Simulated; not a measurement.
# Angle-resolved view of the (001) face of WSi2 (12-atom slab), part 2 of 3

Aim: the bands that angle-resolved photoemission would see on the (001) face of WSi2 (12-atom slab), and the vacuum level. Spin–orbit coupling is left out of the bands unless a step names it.

DFT, PBE, plane-wave PAW, default files, scalar-relativistic.

So far, work function, upper face (eV): step 2 (relaxing the atoms) 4.49.

### 3. Layer-resolved bands, DOS and potential (continued)

A(k,E), total over k along the path and E. Zero: Fermi level.

Ten even steps from '_' (0.2 eV⁻¹) to '@' (9.6 eV⁻¹), each cell a mean:
```
..::++==----::----==----::--::==----::--::::--++++++****++++****++::..
::::::==--..::--::::::--------::--::::....====..____::::::----::::::::
____..::--==--....::::::::::..::--========--__________::::..::--..____
______....::....------==--==**==--....::::______________..::..________
____......__..==::......--##%%##------::..____________________....____
::::::..::::::______....++++--==**::::::--==--..........::::::::::::::
____________..........--==::::::==++--::::::==**##**++++==::__________
________..::::::..::--**--::::::::--==::::::::::..::--..__..::..______
....::::::______..==++--..........::----::::..______..--______::::....
**++--......::--++++==------------====++++::............--..__..--++**
====----++++**##++======++######******##%%@@%%++++++****==**++++++====
----==++****++======--==++==++========----==**##%%##**##%%****==------
..::--==++++++++++====++==++====----::..::::::------::::::++======....
****++**==::..::::--======------==..::::............::::----**====****
----==--::----::::--++::________..--....--::::::--::::..__..::++====--
__..............====..____________..::::::--..______..::--==++**==..__
::::--::::::==**==....______________::....::..________..--::____----::
::--::::--====::........::......::....::____..::..::::::__________--::
**--::--==--::....______........................::::....::::::::::--**
**==--::..____________________________....____..::::::::........::==**
..--................____________________......________________::----..
____::....____________................__..::____________..::::..--____
```
Columns: k along the path (Å⁻¹) from 0 to 3.34; rows upwards: E (eV) from -7.7 to 2.86.

A(k,E), top over k along the path and E. Zero: Fermi level.

Ten even steps from '_' (0.05 eV⁻¹) to '@' (2.62 eV⁻¹), each cell a mean:
```
..::++==----::::--------::--::==::::........::++====++++++++****++....
--::::----....::..::::--------::--::::....====______....::::::..::::--
____..::::--::..::::::::::::..----========::__________......::::..____
______..........++++++++====**==--::......______________..::..________
____..::::....++::......==%%@@%%====--::::..__________________....____
::::::::::====..____....--++==++++------==++++::::::::----==--::::::::
__________..::::......::++::::::====::::----++%%@@@@%%%%##==..________
______..::==--::::::--**--::::::::++==::::::::............--==..______
__..--==--..____..--++--..........::====::..__________..____..==--..__
++++--..__....::======--------------==++==::::::::::........____::++++
====------============--==++++++====++**##@@%%**++**##**--==----======
::::----======----==------::::::----::::::--==******++**##++++--::::::
..::::====**######++++==--==--------::......::::::::::..::--------::..
@@%%####**--::::::--::------------..::--..__........::::::--====++%%@@
====++--::--::::....--..________..--....--::::::::::........--++++++==
__........__....----________________::::--::..______..::--**####==..__
::::::::..::--==--::....____________::....::..________..--::....::--::
..::::::------........::::::::::::::....____::......::::__________::..
--::..::----::..............::........__......::..................::--
==--::..______________________________..______::----::....______..--==
__................______________________..____________________::--..__
____....________________________________....________....::----....____
```
Columns: k along the path (Å⁻¹) from 0 to 3.34; rows upwards: E (eV) from -7.7 to 2.86.

A(k,E), middle over k along the path and E. Zero: Fermi level.

Ten even steps from '0' (0.08 eV⁻¹) to '9' (4.26 eV⁻¹), each cell a mean:
```
12632313444223243324323656655556521
22353123222233323321135100322322222
00124431112222122322440000022123100
00012221011124532113200000001210000
00100012110015552221000000000000000
22111100001153236211111100000111122
00000000111532223643222453100000000
00000000114522222232112213400000000
10110000145211111223221000140000101
55321223753333333345521000115111355
34446789554457776678997434555867543
44577875443355655554457999877664444
11344322223555554322222333223645411
33232101224544344112011111223372223
22222222135210001300211233210014222
00111111551000000121131100122223200
11322357410000000031012000012100311
14223442000000000012001322320000041
73223311000000000012111122112333347
64321000000000000001200122221111236
23111111110000000000121000000001242
00211000001111111110110000000001300
```
Columns: k along the path (Å⁻¹) from 0 to 3.34; rows upwards: E (eV) from -7.7 to 2.86.

Peaks of A(k,E) at the labelled points: for each region the eleven nearest the zero at most, each over 6 % of that point's highest, and the highest may be left out; weight and spread sum the levels within three half widths or 0.3 eV, so near peaks share levels. Peaks of the spectral function, the first 40 of 83 rows:

| point | weight on | E (eV) | A (1/eV) | weight near the peak | rms spread of levels (eV) |
| --- | --- | --- | --- | --- | --- |
| M | total | -6.42 | 6.837 | 8 | 0.26 |
| M | total | -6.1 | 8.617 | 6 | 0.164 |
| M | total | -5.24 | 4.798 | 2 | 0 |
| M | total | -3.78 | 11.2 | 6 | 0.064 |
| M | total | -2.7 | 4.988 | 2 | 0 |
| M | total | -2.08 | 5.932 | 6 | 0.183 |
| M | total | -1.74 | 8.181 | 6 | 0.183 |
| M | total | 0.26 | 4.394 | 2 | 0 |
| M | total | 2.16 | 4.54 | 2 | 0 |
| M | top | -6.42 | 1.441 | 1.31 | 0.236 |
| M | top | -6.1 | 1.324 | 1.076 | 0.175 |
| M | top | -5.24 | 1.263 | 0.539 | 0 |
| M | top | -3.76 | 4.26 | 2.192 | 0.055 |
| M | top | -2.7 | 0.949 | 0.341 | 0 |
| M | top | -2.08 | 1.62 | 1.578 | 0.169 |
| M | top | -1.78 | 2.262 | 1.578 | 0.169 |
| M | top | 0.26 | 1.245 | 0.568 | 0 |
| M | top | 2.16 | 1.26 | 0.558 | 0 |
| M | middle | -6.7 | 3.188 | 1.717 | 0.124 |
| M | middle | -6.1 | 4.585 | 2.735 | 0.136 |
| M | middle | -5.24 | 1.023 | 0.366 | 0 |
| M | middle | -3.88 | 2.759 | 1.374 | 0.055 |
| M | middle | -2.7 | 3.002 | 1.298 | 0 |
| M | middle | -2.1 | 2.351 | 2.449 | 0.198 |
| M | middle | -1.68 | 3.558 | 2.449 | 0.198 |
| M | middle | 0.26 | 1.571 | 0.71 | 0 |
| M | middle | 2.16 | 1.871 | 0.817 | 0 |
| Γ | total | -3.3 | 5.232 | 4 | 0.163 |
| Γ | total | -2.82 | 4.268 | 4 | 0.259 |
| Γ | total | -2.5 | 6.402 | 7 | 0.251 |
| Γ | total | -2.16 | 9.181 | 6 | 0.173 |
| Γ | total | -1.5 | 5.035 | 2 | 0 |
| Γ | total | -0.46 | 4.802 | 2 | 0 |
| Γ | total | 0.36 | 5.7 | 3 | 0.175 |
| Γ | total | 0.86 | 11.28 | 6 | 0.085 |
| Γ | total | 1.32 | 5.902 | 4 | 0.187 |
| Γ | total | 2.34 | 6.154 | 3 | 0.053 |
| Γ | total | 2.84 | 2.824 | 2 | 0.216 |
| Γ | top | -5.62 | 1.04 | 0.799 | 0.143 |
| Γ | top | -3.4 | 1.461 | 0.999 | 0.134 |

The DOS has structure finer than the step of the table below, so its rows give means over 0.5 eV, whole bins alone (the curve runs from -15.5 to 2.67 eV). Peaks (eV: height): total -9.03: 4.58, -4.53: 6.49, -2.23: 16.4, -0.33: 6.21; W 5d -2.23: 8.72, -0.23: 4.03; Si 3p -5.92: 2.36, -4.53: 3.21, -2.23: 6.55, 0.38: 2.26; Si 3s -10.82: 1.07, -9.03: 2.36, -8.03: 1.54, -7.33: 1.19; W 6s -12.32: 0.295, -10.03: 0.302, -4.53: 0.364, 2.48: 0.360.

* holds the states left over by the projection beside any projected weight of its own. Table of DOS by E, zero at the Fermi level; means over each step; values in states/eV/cell:

| E (eV) | total | W 5d | Si 3p | Si 3s | W 6s | W 6p* |
| --- | --- | --- | --- | --- | --- | --- |
| -14.5 | 0 | 0 | 0 | 0 | 0 | 0 |
| -14.0 | 0.0214 | 3.5e-5 | 9.9e-4 | 0.0119 | 0.00840 | 4.3e-5 |
| -13.5 | 0.368 | 0.00121 | 0.0332 | 0.201 | 0.131 | 0.00134 |
| -13.0 | 0.771 | 0.00575 | 0.123 | 0.410 | 0.226 | 0.00538 |
| -12.5 | 1.08 | 0.0167 | 0.238 | 0.561 | 0.249 | 0.0113 |
| -12.0 | 1.34 | 0.0362 | 0.358 | 0.683 | 0.243 | 0.0187 |
| -11.5 | 1.39 | 0.0638 | 0.420 | 0.690 | 0.194 | 0.0237 |
| -11.0 | 1.82 | 0.118 | 0.588 | 0.850 | 0.230 | 0.0294 |
| -10.5 | 1.93 | 0.165 | 0.624 | 0.887 | 0.222 | 0.0321 |
| -10.0 | 2.85 | 0.304 | 0.900 | 1.34 | 0.251 | 0.0507 |
| -9.5 | 3.54 | 0.636 | 0.916 | 1.74 | 0.190 | 0.0618 |
| -9.0 | 4.04 | 0.788 | 1.01 | 2.04 | 0.136 | 0.0745 |
| -8.5 | 2.58 | 0.516 | 0.790 | 1.14 | 0.0878 | 0.0409 |
| -8.0 | 3.37 | 0.800 | 1.03 | 1.40 | 0.104 | 0.0429 |
| -7.5 | 2.84 | 0.742 | 1.01 | 0.987 | 0.0710 | 0.0307 |
| -7.0 | 2.48 | 0.664 | 0.985 | 0.707 | 0.0944 | 0.0260 |
| -6.5 | 2.54 | 0.604 | 1.35 | 0.369 | 0.184 | 0.0337 |
| -6.0 | 4.24 | 1.05 | 2.21 | 0.686 | 0.219 | 0.0673 |
| -5.5 | 3.60 | 1.05 | 1.66 | 0.589 | 0.225 | 0.0653 |
| -5.0 | 4.27 | 1.33 | 1.98 | 0.645 | 0.235 | 0.0773 |
| -4.5 | 5.92 | 2.04 | 2.88 | 0.562 | 0.296 | 0.137 |
| -4.0 | 4.81 | 1.73 | 2.24 | 0.486 | 0.226 | 0.125 |
| -3.5 | 6.76 | 3.22 | 2.65 | 0.520 | 0.175 | 0.198 |
| -3.0 | 7.80 | 3.89 | 3.03 | 0.514 | 0.138 | 0.237 |
| -2.5 | 13.9 | 7.45 | 5.34 | 0.516 | 0.119 | 0.450 |
| -2.0 | 11.5 | 6.31 | 4.40 | 0.337 | 0.0590 | 0.404 |
| -1.5 | 4.55 | 2.66 | 1.49 | 0.267 | 0.0152 | 0.123 |
| -1.0 | 3.49 | 1.97 | 1.02 | 0.369 | 0.0222 | 0.101 |
| -0.5 | 5.44 | 3.38 | 1.47 | 0.387 | 0.0305 | 0.179 |
| 0.0 | 5.01 | 3.01 | 1.41 | 0.353 | 0.0441 | 0.203 |
| 0.5 | 4.62 | 1.86 | 1.87 | 0.565 | 0.116 | 0.205 |
| 1.0 | 2.61 | 0.944 | 1.17 | 0.332 | 0.0497 | 0.113 |
| 1.5 | 4.36 | 1.93 | 1.72 | 0.432 | 0.0578 | 0.219 |
| 2.0 | 5.78 | 2.88 | 1.82 | 0.553 | 0.152 | 0.376 |

This run's widths, added to any smearing of the DOS itself: Gaussian 0.15 eV, Lorentzian 0.05 eV. The intensity by binding energy, zero at the Fermi level; values in % of the maximum within 13 eV:

| binding energy (eV) | 21.2 eV | 150 eV | 1486.7 eV | 5950 eV | 9251.7 eV |
| --- | --- | --- | --- | --- | --- |
| -1.0 | 0.290 | 0.300 | 0.297 | 0.299 | 0.301 |
| -0.5 | 0.640 | 0.616 | 0.648 | 0.651 | 0.654 |
| 0.0 | 20.7 | 17.0 | 20.5 | 20.6 | 20.6 |
| 0.5 | 40.5 | 39.8 | 41.0 | 41.2 | 41.3 |
| 1.0 | 22.6 | 27.5 | 23.9 | 23.9 | 24.1 |
| 1.5 | 32.1 | 31.5 | 32.7 | 32.7 | 32.7 |
| 2.0 | 76.9 | 74.4 | 76.5 | 76.4 | 76.2 |
| 2.5 | 89.3 | 88.9 | 90.6 | 90.9 | 91.1 |
| 3.0 | 44.4 | 51.1 | 46.2 | 46.5 | 47.2 |
| 3.5 | 39.4 | 50.3 | 41.2 | 41.5 | 42.5 |
| 4.0 | 19.6 | 37.1 | 22.0 | 22.4 | 23.9 |
| 4.5 | 26.6 | 51.0 | 29.4 | 30.0 | 31.9 |
| 5.0 | 16.4 | 36.2 | 19.4 | 19.7 | 21.4 |
| 5.5 | 12.9 | 29.7 | 15.8 | 16.2 | 17.7 |
| 6.0 | 14.1 | 39.0 | 18.0 | 18.1 | 19.8 |
| 6.5 | 7.58 | 20.9 | 9.79 | 10.1 | 11.4 |
| 7.0 | 8.23 | 22.4 | 11.6 | 11.6 | 12.6 |
| 7.5 | 9.33 | 28.3 | 13.8 | 13.7 | 14.9 |
| 8.0 | 11.2 | 38.9 | 18.2 | 18.1 | 20.0 |
| 8.5 | 6.90 | 27.4 | 12.3 | 12.3 | 13.7 |
| 9.0 | 11.1 | 47.1 | 21.3 | 21.4 | 24.1 |
| 9.5 | 8.30 | 36.9 | 16.3 | 16.7 | 19.2 |
| 10.0 | 4.97 | 32.1 | 12.2 | 12.9 | 15.6 |
| 10.5 | 2.67 | 19.6 | 7.18 | 7.87 | 9.84 |
| 11.0 | 2.04 | 18.6 | 6.64 | 7.38 | 9.39 |
| 11.5 | - | 15.4 | 5.35 | 6.02 | 7.78 |
| 12.0 | - | 14.3 | 5.02 | 5.92 | 7.90 |
| 12.5 | - | 9.85 | 3.55 | 4.42 | 6.07 |
| 13.0 | - | 6.87 | 2.62 | 3.46 | 4.89 |
| 13.5 | - | 3.37 | 1.45 | 2.01 | 2.90 |
| 14.0 | - | 0.269 | 0.119 | 0.150 | 0.203 |
| 14.5 | - | 0.115 | 0.0527 | 0.0595 | 0.0736 |
| 15.0 | - | 0.0830 | 0.0397 | 0.0435 | 0.0522 |
| 15.5 | - | 0.0658 | 0.0324 | 0.0349 | 0.0411 |

Maxima picked by a test of local sharpness, so broad peaks and shoulders can be missing; peaks within 0.45 eV of a curve's cut are left out. Valence peaks, by row, the first 40 of 62 rows:

| photon energy (eV) | binding energy (eV) | height (% of the maximum within 13 eV) | main shell | its share (%) |
| --- | --- | --- | --- | --- |
| 21.2 | 9.25 | 13.11 | W 5d | 85.71 |
| 21.2 | 7.95 | 11.35 | W 5d | 87.31 |
| 21.2 | 7.3 | 11.67 | W 5d | 89.25 |
| 21.2 | 5.95 | 14.41 | W 5d | 89.45 |
| 21.2 | 5.25 | 17.76 | W 5d | 92.12 |
| 21.2 | 4.4 | 27.3 | W 5d | 93.56 |
| 21.2 | 3.2 | 45.01 | W 5d | 96.13 |
| 21.2 | 2.2 | 100 | W 5d | 96.56 |
| 21.2 | 0.3 | 46.22 | W 5d | 97.5 |
| 150 | 11.95 | 14.85 | Si 3s | 68.62 |
| 150 | 11.55 | 16.11 | Si 3s | 66.67 |
| 150 | 10.8 | 22.86 | Si 3s | 63.59 |
| 150 | 10 | 32.38 | Si 3s | 64.85 |
| 150 | 9.2 | 48.17 | Si 3s | 69.67 |
| 150 | 9.05 | 48.49 | Si 3s | 70.02 |
| 150 | 8 | 39.19 | Si 3s | 63.29 |
| 150 | 7.3 | 33.61 | Si 3s | 53.18 |
| 150 | 5.9 | 40.42 | Si 3p | 56.46 |
| 150 | 5.25 | 38.87 | Si 3p | 56.81 |
| 150 | 4.5 | 51.39 | Si 3p | 66.01 |
| 150 | 3.3 | 53.71 | Si 3p | 62 |
| 150 | 2.2 | 100 | Si 3p | 64.57 |
| 150 | 0.4 | 41.08 | Si 3p | 50.42 |
| 1487 | 11.95 | 5.211 | Si 3s | 74.08 |
| 1487 | 11.55 | 5.597 | Si 3s | 71.75 |
| 1487 | 10.8 | 8.214 | Si 3s | 65.01 |
| 1487 | 9.25 | 23.44 | Si 3s | 49.16 |
| 1487 | 8 | 18.3 | W 5d | 51.57 |
| 1487 | 7.3 | 17.02 | W 5d | 59.44 |
| 1487 | 5.9 | 18.71 | W 5d | 66.42 |
| 1487 | 5.25 | 21.5 | W 5d | 73.24 |
| 1487 | 4.45 | 29.94 | W 5d | 81.62 |
| 1487 | 3.2 | 46.57 | W 5d | 89.67 |
| 1487 | 2.25 | 100 | W 5d | 93.44 |
| 1487 | 0.3 | 46 | W 5d | 93.67 |
| 5950 | 12.7 | 4.786 | Si 3s | 58.09 |
| 5950 | 11.95 | 6.131 | Si 3s | 61.86 |
| 5950 | 11.6 | 6.335 | Si 3s | 62.29 |
| 5950 | 10.8 | 9.004 | Si 3s | 58.1 |
| 5950 | 9.25 | 23.76 | Si 3s | 47.26 |

From the Fermi level. Planar mean, electrostatic potential against z:

| z (Å) | planar mean, electrostatic potential (eV) |
| --- | --- |
| 0 | 4.51 |
| 1 | 4.51 |
| 2 | 4.51 |
| 3 | 4.51 |
| 4 | 4.51 |
| 5 | 4.50 |
| 6 | 4.33 |
| 7 | 1.86 |
| 8 | -10.6 |
| 9 | -14.1 |
| 10 | -11.2 |
| 11 | -8.86 |
| 12 | -10.9 |
| 13 | -14.6 |
| 14 | -10.7 |
| 15 | -8.23 |
| 16 | -11.0 |
| 17 | -15.2 |
| 18 | -10.1 |
| 19 | -8.23 |
| 20 | -11.0 |
| 21 | -15.4 |
| 22 | -10.9 |
| 23 | -1.70 |
| 24 | 4.07 |
| 25 | 4.49 |
| 26 | 4.51 |
| 27 | 4.51 |
| 28 | 4.51 |
| 29 | 4.51 |
| 30 | 4.51 |

The intensity has structure finer than the step of the table below, so its rows give means over 1 eV, whole bins alone (the curve runs from -15.5 to 1.38 eV). Peaks (eV: height): Si K-beta -2.3: 100.0; Si K-beta, E along x -2.3: 108; Si K-beta, E along y -2.3: 108; Si K-beta, E along z -2.4: 85.0, -0.4: 49.2; Si L2,3 -9.1: 99.8, -8.0: 66.9, -5.9: 36.3.

Shapes are the site's partial DOS without matrix elements, which overweights lines from ligand s bands. Table of intensity by emission energy less the core level's binding energy, zero at the Fermi level; means over each step; values in % of the unpolarised maximum:

| emission energy less the core level's binding energy (eV) | Si K-beta | Si K-beta, E along x | Si K-beta, E along y | Si K-beta, E along z | Si L2,3 | W L-beta5 |
| --- | --- | --- | --- | --- | --- | --- |
| -15 | 0.568 | 0.557 | 0.557 | 0.587 | 0.0428 | 7.16 |
| -14 | 1.10 | 1.07 | 1.07 | 1.16 | 2.11 | 8.86 |
| -13 | 3.72 | 3.72 | 3.72 | 3.72 | 17.7 | 11.3 |
| -12 | 8.22 | 8.62 | 8.62 | 7.43 | 30.1 | 14.6 |
| -11 | 12.8 | 13.3 | 13.3 | 11.9 | 36.3 | 19.2 |
| -10 | 18.3 | 16.9 | 16.9 | 21.1 | 57.1 | 24.9 |
| -9 | 20.9 | 16.1 | 16.1 | 30.5 | 80.2 | 31.4 |
| -8 | 22.0 | 18.6 | 18.6 | 28.8 | 53.5 | 38.5 |
| -7 | 26.2 | 25.7 | 25.7 | 27.3 | 31.5 | 46.9 |
| -6 | 40.0 | 41.4 | 41.4 | 37.3 | 25.7 | 57.7 |
| -5 | 47.5 | 48.6 | 48.6 | 45.1 | 28.4 | 71.3 |
| -4 | 55.7 | 60.0 | 60.0 | 47.1 | 22.4 | 86.2 |
| -3 | 73.6 | 77.4 | 77.4 | 66.0 | 23.6 | 97.5 |
| -2 | 77.3 | 83.6 | 83.6 | 64.5 | 15.4 | 97.7 |
| -1 | 31.5 | 27.4 | 27.4 | 39.4 | 15.9 | 85.1 |
| 0 | 17.3 | 10.8 | 10.8 | 28.8 | 7.25 | 66.2 |

Sums over each group's atoms; left-over states aren't shared out by site. Site centres, by row:

| group | element | shell | occupied states | centre of occupied part (eV) | centre up to the window's top (eV) |
| --- | --- | --- | --- | --- | --- |
| layer 1 | Si | 3s | 1.48 | -6.72 | -6.128 |
| layer 1 | Si | 3p | 2.456 | -3.401 | -1.939 |
| layer 2 | W | 6s | 0.5509 | -7.94 | -6.551 |
| layer 2 | W | 5d | 5.403 | -3.216 | -2.016 |
| layer 3 | Si | 3s | 1.162 | -8.248 | -6.776 |
| layer 3 | Si | 3p | 2.628 | -5.024 | -3.979 |
| middle | Si | 3s | 2.371 | -8.135 | -6.461 |
| middle | Si | 3p | 5.294 | -4.939 | -4.022 |
| other layers | Si | 3s | 4.996 | -7.765 | -6.541 |
| other layers | Si | 3p | 10.33 | -4.623 | -3.431 |
| other layers | W | 6s | 1.645 | -7.952 | -6.503 |
| other layers | W | 5d | 16.28 | -3.308 | -2.148 |

Recipe: projected DOS times atomic cross section and asymmetry factor (linear light, 0° from the polarisation), occupied states only, Fermi edge at 300 K, a Lorentzian width of 0.05 eV growing by 0 eV per eV of binding energy, and a resolution of 0.15 eV. Each atom is damped by exp[−depth/(λ cos θ)], θ = 0° from the normal, λ from the universal curve. Curves are cut 10 eV under the photon energy, above any shell that the free atom's threshold puts out of reach, or at the lower edge of the window: 11.2 eV at 21.2 eV, 15.6 eV at 150 eV, 15.6 eV at 1486.7 eV, 15.6 eV at 5950 eV and 15.6 eV at 9251.7 eV. A star in tables and legends marks shells that hold the states left over by the projection (1.7 % of the filled ones), a stand-in for orbitals that the files don't project on. Matrix elements of the solid and inelastic losses aren't modelled, nor non-dipole terms, which matter above 3 keV.

Measured cost: 50 s on 4 threads of AMD EPYC (Zen 3), shared host (SCF, states at listed k-points and DOS, PBE, Si2W, 12 atoms, k-mesh 12×12×1, cutoff 420 eV).

[end of part 2 of 3]

[Logs are printed without paths, hosts, clocks, repeated set-up lines and the standing remarks that a program may print on its own settings, such as how far it seeks lower states.]

[Hosts, paths, dates, database ids (printed as entryN), source tags and the programs' standing remarks are cut or masked in the printed files.]

[Maps of the electrostatic potential energy from the program leave out the sawtooth potential of an applied field or a dipole correction, so their vacuum need not be flat; work functions include it.]
